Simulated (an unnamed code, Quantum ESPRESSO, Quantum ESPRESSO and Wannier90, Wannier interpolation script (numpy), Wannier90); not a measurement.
**GaIr: spin Hall conductivity from Wannier functions**

Wanted: a Wannier model of GaIr with spin–orbit coupling and its spin Hall conductivity.

Main program and level: Quantum ESPRESSO and Wannier90; PBE, plane waves, spinors with spin–orbit coupling; Wannier interpolation.

**1. The starting structure**

Symmetry: Pm-3m, No. 221, cubic system. Conventional cell: a = 3.004 Å, b = 3.004 Å, c = 3.004 Å, α = 90.00°, β = 90.00°, γ = 90.00°. Nearest to Ga lie 8 Ir at 2.60 Å. Nearest to Ir lie 8 Ga at 2.60 Å. Farther neighbours are not listed.

The cell is taken from the Crystallography Open Database. 

**2. SCF on spinors**

Without spin–orbit coupling the spin Hall conductivity of a non-magnetic crystal vanishes, so the run uses two-component states. It also sets the energy scale for the windows of the Wannier step.

scf.in

```
&control
  calculation = 'scf', prefix = 'w', outdir = './tmp', pseudo_dir = './pseudo'
/
&system
  ibrav = 0, nat = 2, ntyp = 2
  ecutwfc = 68
  occupations = 'smearing', smearing = 'fd', degauss = 0.003675
  nbnd = 47
  noncolin = .true., lspinorb = .true.
/
&electrons
  conv_thr = 1e-09, mixing_beta = 0.4, mixing_mode = 'plain', electron_maxstep = 100
/
CELL_PARAMETERS angstrom
 3.00400000 0.00000000 0.00000000
 0.00000000 3.00400000 0.00000000
 0.00000000 0.00000000 3.00400000
ATOMIC_SPECIES
 Ga 1.0 Ga.upf
 Ir 1.0 Ir.upf
ATOMIC_POSITIONS crystal
 Ga 0.00000000 0.00000000 0.00000000
 Ir 0.50000000 0.50000000 0.50000000
K_POINTS automatic
 7 7 7 0 0 0
```

The run is started by

```
OMP_NUM_THREADS=1 mpirun -n 2 pw.x -nk 2 -in scf.in > scf.out
```

What it wrote:

```text
[excerpt: banner, timings and solver notes left out]
Program PWSCF v.7.5 starts
     bravais-lattice index     =            0
     lattice parameter (alat)  =       5.6767  a.u.
     unit-cell volume          =     182.9348 (a.u.)^3
     number of atoms/cell      =            2
     number of atomic types    =            2
     number of electrons       =        30.00
     number of Kohn-Sham states=           47
     kinetic-energy cutoff     =      68.0000  Ry
     charge density cutoff     =     272.0000  Ry
     scf convergence threshold =      1.0E-09
     mixing beta               =       0.4000
     number of iterations used =            8  plain     mixing
     Exchange-correlation= PBE
                           (   1   4   3   4   0   0   0)
     Non magnetic calculation with spin-orbit
     celldm(1)=   5.676737  celldm(2)=   0.000000  celldm(3)=   0.000000
     celldm(4)=   0.000000  celldm(5)=   0.000000  celldm(6)=   0.000000
     crystal axes: (cart. coord. in units of alat)
               a(1) = (   1.000000   0.000000   0.000000 )
               a(2) = (   0.000000   1.000000   0.000000 )
               a(3) = (   0.000000   0.000000   1.000000 )
     reciprocal axes: (cart. coord. in units 2 pi/alat)
               b(1) = (  1.000000  0.000000  0.000000 )
               b(2) = (  0.000000  1.000000  0.000000 )
               b(3) = (  0.000000  0.000000  1.000000 )
     PseudoPot. # 1 for Ga read from file:
     ./pseudo/Ga.upf
     Pseudo is Norm-conserving + core correction, Zval = 13.0
     Generated using ONCVPSP code by D. R. Hamann
     PseudoPot. # 2 for Ir read from file:
     ./pseudo/Ir.upf
     Pseudo is Norm-conserving + core correction, Zval = 17.0
     Generated using ONCVPSP code by D. R. Hamann
     atomic species   valence    mass     pseudopotential
     Ga               13.00     1.00000     Ga( 1.00)
     Ir               17.00     1.00000     Ir( 1.00)
     48 Sym. Ops., with inversion, found
   Cartesian axes
     site n.     atom                  positions (alat units)
         1        Ga     tau(   1) = (   0.0000000   0.0000000   0.0000000  )
         2        Ir     tau(   2) = (   0.5000000   0.5000000   0.5000000  )
     number of k points=    20  Fermi-Dirac smearing, width (Ry)=  0.0037
                       cart. coord. in units 2pi/alat
        k(    1) = (   0.0000000   0.0000000   0.0000000), wk =   0.0029155
        k(    2) = (   0.0000000   0.0000000   0.1428571), wk =   0.0174927
[... cut ...]
    33.5899  33.5899  39.7030  39.7030  40.3327  40.3327  40.4461
          k = 0.2857 0.2857 0.4286 (  1727 PWs)   bands (ev):
   -70.4422 -70.4422 -37.3413 -37.3413 -23.9124 -23.9124 -23.8635 -23.8635
     6.1789   6.1789   6.2155   6.2155   6.5787   6.5787   6.6912   6.6912
     6.7466   6.7466  13.7655  13.7655  15.9851  15.9851  16.3861  16.3861
    18.7948  18.7948  19.5938  19.5938  21.0113  21.0113  23.4199  23.4199
    24.5736  24.5736  28.2681  28.2681  29.0731  29.0731  30.6220  30.6220
    33.4182  33.4182  37.6852  37.6852  41.1716  41.1716  43.3396
          k = 0.2857 0.4286 0.4286 (  1733 PWs)   bands (ev):
   -70.4404 -70.4404 -37.3479 -37.3479 -23.9292 -23.9292 -23.8809 -23.8809
     6.1839   6.1839   6.2080   6.2080   6.5570   6.5570   6.7150   6.7150
     6.7880   6.7880  14.1604  14.1604  15.7901  15.7901  16.1065  16.1065
    19.2052  19.2052  21.0209  21.0209  21.8829  21.8829  22.8390  22.8390
    23.9572  23.9572  26.2635  26.2635  29.3547  29.3547  30.9522  30.9522
    32.0289  32.0289  34.8217  34.8217  43.5047  43.5048  45.0545
          k = 0.4286 0.4286 0.4286 (  1718 PWs)   bands (ev):
   -70.4386 -70.4386 -37.3544 -37.3544 -23.9223 -23.9223 -23.9219 -23.9219
     6.2036   6.2036   6.2163   6.2163   6.5482   6.5482   6.7925   6.7925
     6.7944   6.7944  14.7805  14.7805  15.2726  15.2726  15.5121  15.5121
    20.9649  20.9649  21.2734  21.2734  21.3986  21.3986  23.1585  23.1585
    25.4360  25.4360  26.1416  26.1416  28.8799  28.8799  29.8056  29.8056
    29.8718  29.8718  31.7244  31.7244  47.1535  47.1873  47.1910
     the Fermi energy is    21.9798 ev
!    total energy              =    -383.67855082 Ry
     estimated scf accuracy    <          1.5E-10 Ry
     smearing contrib. (-TS)   =      -0.00034874 Ry
     internal energy E=F+TS    =    -383.67820208 Ry
     The total energy is F=E-TS. E is the sum of the following terms:
     one-electron contribution =     -68.37461161 Ry
     hartree contribution      =      62.02948169 Ry
     xc contribution           =     -85.97945418 Ry
     ewald contribution        =    -291.35361798 Ry
     convergence has been achieved in   9 iterations
     XML data file, charge density, pseudopotentials, collected wavefunctions
     Called by init_run:
     Called by electrons:
     Called by c_bands:
     Called by *egterg:
     Called by h_psi:
                                        0.00s GPU  (     438 calls)
     General routines
     Parallel routines
=------------------------------------------------------------------------------=
   JOB DONE.
=------------------------------------------------------------------------------=
=------------------------------------------------------------------------------=
   JOB DONE.
=------------------------------------------------------------------------------=
```

The job ended after 21 s (2 MPI ranks of Arm Neoverse V2, shared host).

Read from the output:

* Fermi energy: 21.98 eV

The run, held to time reversal, converged; its Fermi energy lies at 21.98 eV on this program's zero.

**3. Reference path**

A path that lies mostly off the mesh serves as the test of the interpolation.

bands.in

```
&control
  calculation = 'bands', prefix = 'w', outdir = './tmp', pseudo_dir = './pseudo', verbosity = 'low'
/
&system
  ibrav = 0, nat = 2, ntyp = 2
  ecutwfc = 68
  occupations = 'smearing', smearing = 'fd', degauss = 0.003675
  nbnd = 47
  noncolin = .true., lspinorb = .true.
/
&electrons
  conv_thr = 1e-09, mixing_beta = 0.4, mixing_mode = 'plain', electron_maxstep = 100, diago_full_acc = .true.
/
CELL_PARAMETERS angstrom
 3.00400000 0.00000000 0.00000000
 0.00000000 3.00400000 0.00000000
 0.00000000 0.00000000 3.00400000
ATOMIC_SPECIES
 Ga 1.0 Ga.upf
 Ir 1.0 Ir.upf
ATOMIC_POSITIONS crystal
 Ga 0.00000000 0.00000000 0.00000000
 Ir 0.50000000 0.50000000 0.50000000
K_POINTS crystal_b
6
 0.00000000 0.00000000 0.00000000 10
 0.00000000 0.50000000 0.00000000 10
 0.50000000 0.50000000 0.00000000 10
 0.00000000 0.00000000 0.00000000 10
 0.50000000 0.50000000 0.50000000 10
 0.00000000 0.50000000 0.00000000 10
```

The run is started by

```
OMP_NUM_THREADS=1 mpirun -n 2 pw.x -nk 2 -in bands.in > bands.out
```

What it wrote:

```text
[excerpt: banner, timings and solver notes left out]
[banner, memory and clock lines left out]
     bravais-lattice index     =            0
     lattice parameter (alat)  =       5.6767  a.u.
     unit-cell volume          =     182.9348 (a.u.)^3
     number of atoms/cell      =            2
     number of atomic types    =            2
     number of electrons       =        30.00
     number of Kohn-Sham states=           47
     kinetic-energy cutoff     =      68.0000  Ry
     charge density cutoff     =     272.0000  Ry
     Exchange-correlation= PBE
[...]
k = 0.0000 0.5000 0.0000 (  1750 PWs)   bands (ev):
   -70.4482 -70.4482 -37.3186 -37.3186 -23.9017 -23.9017 -23.7534 -23.7534
     6.1761   6.1761   6.2388   6.2388   6.6257   6.6257   6.6878   6.6878
     6.7209   6.7209  13.2970  13.2970  13.6123  13.6123  16.9439  16.9439
    18.0165  18.0165  18.5257  18.5257  20.6582  20.6582  22.3455  22.3455
    30.5538  30.5538  32.2242  32.2242  32.8776  32.8776  33.3292  33.3292
    33.4815  33.4815  33.8086  33.8086  35.2469  35.2469  42.7525
     XML data file, pseudopotentials, collected wavefunctions
                                        0.00s GPU  (    1029 calls)
                                        0.00s GPU  (    1029 calls)
```

Run time: 48 s. Hardware: 2 MPI ranks; 97 s of CPU time.

**4. States on the Wannier mesh**

This interface needs every point of a uniform mesh, without symmetry, and many empty states for the outer window.

nscf.in

```
&control
  calculation = 'nscf', prefix = 'w', outdir = './tmp', pseudo_dir = './pseudo', verbosity = 'low'
/
&system
  ibrav = 0, nat = 2, ntyp = 2
  ecutwfc = 68
  occupations = 'smearing', smearing = 'fd', degauss = 0.003675
  nbnd = 72
  noncolin = .true., lspinorb = .true.
  nosym = .true., noinv = .true.
/
&electrons
  conv_thr = 1e-09, mixing_beta = 0.4, mixing_mode = 'plain', electron_maxstep = 100, diago_full_acc = .true.
/
CELL_PARAMETERS angstrom
 3.00400000 0.00000000 0.00000000
 0.00000000 3.00400000 0.00000000
 0.00000000 0.00000000 3.00400000
ATOMIC_SPECIES
 Ga 1.0 Ga.upf
 Ir 1.0 Ir.upf
ATOMIC_POSITIONS crystal
 Ga 0.00000000 0.00000000 0.00000000
 Ir 0.50000000 0.50000000 0.50000000
K_POINTS crystal
125
 0.0000000000 0.0000000000 0.0000000000 0.00800000
 0.0000000000 0.0000000000 0.2000000000 0.00800000
 0.0000000000 0.0000000000 0.4000000000 0.00800000
 ... (the rest of the uniform mesh)
```

The run is started by

```
OMP_NUM_THREADS=1 mpirun -n 2 pw.x -nk 2 -in nscf.in > nscf.out
```

What it wrote:

```text
[excerpt: banner, timings and solver notes left out]
[banner, memory and clock lines left out]
     bravais-lattice index     =            0
     lattice parameter (alat)  =       5.6767  a.u.
     unit-cell volume          =     182.9348 (a.u.)^3
     number of atoms/cell      =            2
     number of atomic types    =            2
     number of electrons       =        30.00
     number of Kohn-Sham states=           72
     kinetic-energy cutoff     =      68.0000  Ry
     charge density cutoff     =     272.0000  Ry
[...]
Dense  grid:    13949 G-vectors     FFT dimensions: (  30,  30,  30)
     The potential is recalculated from file :
     ./tmp/w.save/charge-density
     Starting wfcs are   38 randomized atomic wfcs +   34 random wfcs
     Band Structure Calculation
     End of band structure calculation
     Number of k-points >= 100: set verbosity='high' to print the bands.
     the Fermi energy is    21.9852 ev
     (compare with:    21.9798 eV, computed in scf)
     XML data file, pseudopotentials, collected wavefunctions
                                        0.00s GPU  (    3211 calls)
                                        0.00s GPU  (    3211 calls)
```

It took 4 min on 2 MPI ranks.

**5. The interface to Wannier90**

Overlaps between neighbouring points give spreads and the position operator; the spin matrices serve the spin current.

pw2wan.in

```
&inputpp
  outdir = './tmp', prefix = 'w', seedname = 'w'
  write_mmn = .true., write_amn = .true., write_spn = .true., spn_formatted = .true.
/
```

The run is started by

```
OMP_NUM_THREADS=1 mpirun -n 2 pw2wannier90.x -in pw2wan.in > pw2wannier90.out
```

What it wrote:

```text
[excerpt: banner, timings and solver notes left out]
[banner, memory and clock lines left out]
     Reading nscf_save data
     ./tmp/w.save/
     IMPORTANT: XC functional enforced from input :
     Exchange-correlation= PBE
                           (   1   4   3   4   0   0   0)
     Any further DFT definition will be discarded
     Please, verify this is what you really want
     Reading collected, re-writing distributed wavefunctions
      Spin CASE ( non-collinear )
  Wannier mode is: standalone
  -----------------
  *** Reading nnkp
  -----------------
[...]
0.000000    0.000000    0.000000  1  1  1    1.000000
[... cut ...]
  *** Compute  A projections
  Number of local k points =      125
  AMN calculated
  ---------------
  *** Compute  M
  ---------------
  Number of local k points =      125
  MMN calculated
  ------------------
  *** Compute  Spin
  ------------------
  Number of local k points =      125
  SPIN calculated
  *** Orbital terms are not computed
  *** SHC terms are not computed
  ----------------
  *** Write bands
  ----------------
  *** Plot info is not printed
  *** Parity info is not printed
  ------------
  *** Stop pp
  ------------
     Internal routines:
     Internal routines:
```

The job ended after 39 s (2 MPI ranks; 70 s of CPU time).

**6. Another try**

This run tests a mistake that is easy to make.

w.win

```
num_wann = 26
num_bands = 54
exclude_bands = 1-18
dis_win_max = 22.96
dis_froz_max = 21.96
dis_num_iter = 100
dis_conv_tol = 1e-7
dis_mix_ratio = 0.8
num_iter = 0
conv_tol = 1e-6
conv_window = 4
num_print_cycles = 50
guiding_centres = true
spinors = true
spn_formatted = true
write_u_matrices = true
begin projections
f=0.000000,0.000000,0.000000:s;p
f=0.500000,0.500000,0.500000:s;p;d
end projections
begin unit_cell_cart
ang
 3.00400000 0.00000000 0.00000000
 0.00000000 3.00400000 0.00000000
 0.00000000 0.00000000 3.00400000
end unit_cell_cart
begin atoms_frac
Ga 0.00000000 0.00000000 0.00000000
Ir 0.50000000 0.50000000 0.50000000
end atoms_frac
mp_grid = 5 5 5
begin kpoints
 0.0000000000 0.0000000000 0.0000000000
 0.0000000000 0.0000000000 0.2000000000
 0.0000000000 0.0000000000 0.4000000000
 ... (the rest of the uniform mesh)
end kpoints
```

The run is started by

```
OMP_NUM_THREADS=1 wannier90.x w > wannier90_bad.out
```

What it wrote:

```text
[excerpt: banners, tables of k-points and intermediate centres left out]
                                    SYSTEM
                                    ------
                              Lattice Vectors (Ang)
                    a_1     3.004000   0.000000   0.000000
                    a_2     0.000000   3.004000   0.000000
                    a_3     0.000000   0.000000   3.004000
                   Unit Cell Volume:      27.10814  (Ang^3)
                        Reciprocal-Space Vectors (Ang^-1)
                    b_1     2.091606   0.000000   0.000000
                    b_2     0.000000   2.091606   0.000000
                    b_3     0.000000   0.000000   2.091606
 *----------------------------------------------------------------------------*
 |   Site       Fractional Coordinate          Cartesian Coordinate (Ang)     |
 +----------------------------------------------------------------------------+
 | ga   1   0.00000   0.00000   0.00000   |    0.00000   0.00000   0.00000    |
 | ir   1   0.50000   0.50000   0.50000   |    1.50200   1.50200   1.50200    |
 *----------------------------------------------------------------------------*
                                ------------
                                K-POINT GRID
[... cut ...]
 *---------------------------------- K-MESH ----------------------------------*
 +----------------------------------------------------------------------------+
 |                    Distance to Nearest-Neighbour Shells                    |
 |                    ------------------------------------                    |
 |          Shell             Distance (Ang^-1)          Multiplicity         |
 |          -----             -----------------          ------------         |
 +----------------------------------------------------------------------------+
 | The b-vectors are chosen automatically                                     |
 | The following shells are used:                       1                     |
 +----------------------------------------------------------------------------+
 |                        Shell   # Nearest-Neighbours                        |
 |                        -----   --------------------                        |
 |                          1               6                                 |
 +----------------------------------------------------------------------------+
 | Completeness relation is fully satisfied [Eq. (B1), PRB 56, 12847 (1997)]  |
 +----------------------------------------------------------------------------+
 |                  b_k Vectors (Ang^-1) and Weights (Ang^2)                  |
 |                  ----------------------------------------                  |
 |            No.         b_k(x)      b_k(y)      b_k(z)        w_b           |
 |            ---        --------------------------------     --------        |
 +----------------------------------------------------------------------------+
 |                           b_k Directions (Ang^-1)                          |
 |                           -----------------------                          |
 |            No.           x           y           z                         |
 |            ---        --------------------------------                     |
 +----------------------------------------------------------------------------+
 Starting a new Wannier90 calculation ...
 Reading overlaps from w.mmn
 Reading projections from w.amn
 *------------------------------- DISENTANGLE --------------------------------*
 +----------------------------------------------------------------------------+
 |                              Energy  Windows                               |
 |                              ---------------                               |
 |                   Outer:    8.97113  to   22.96000  (eV)                   |
 |                   Inner:    8.97113  to   21.96000  (eV)                   |
 +----------------------------------------------------------------------------+
 Error at k-point    1 ndimwin 12 num_wann 26
 Exiting.......
 dis_windows: Energy window contains fewer states than number of target WFs
 (rank: 0)
```

The program refused the input before any cycle.

The program's message: “dis_windows: Energy window contains fewer states than number of target WFs”

The fault put into the input: an outer window too narrow for the functions.

The subspace is picked from the outer window, which must hold at least as many states as functions at every k-point. Its top has to go up.

(Continued in part 2 of 3.)

[Logs and program files are shortened in this print: banners, set-up blocks, solver, clock and traceback lines can be left out without a mark of their own.]

[Logs are printed without paths, hosts, clocks, repeated set-up lines and the standing remarks that a program may print on its own settings, such as how far it seeks lower states.]

[Hosts, paths, dates, database ids (printed as entryN), source tags and the programs' standing remarks are cut or masked in the printed files.]

[Where a cell is said to come from a database of computed structures, the database is the Materials Project.]

[Lattice constants of own cells that a recipe calls measured were typed without a cited source.]
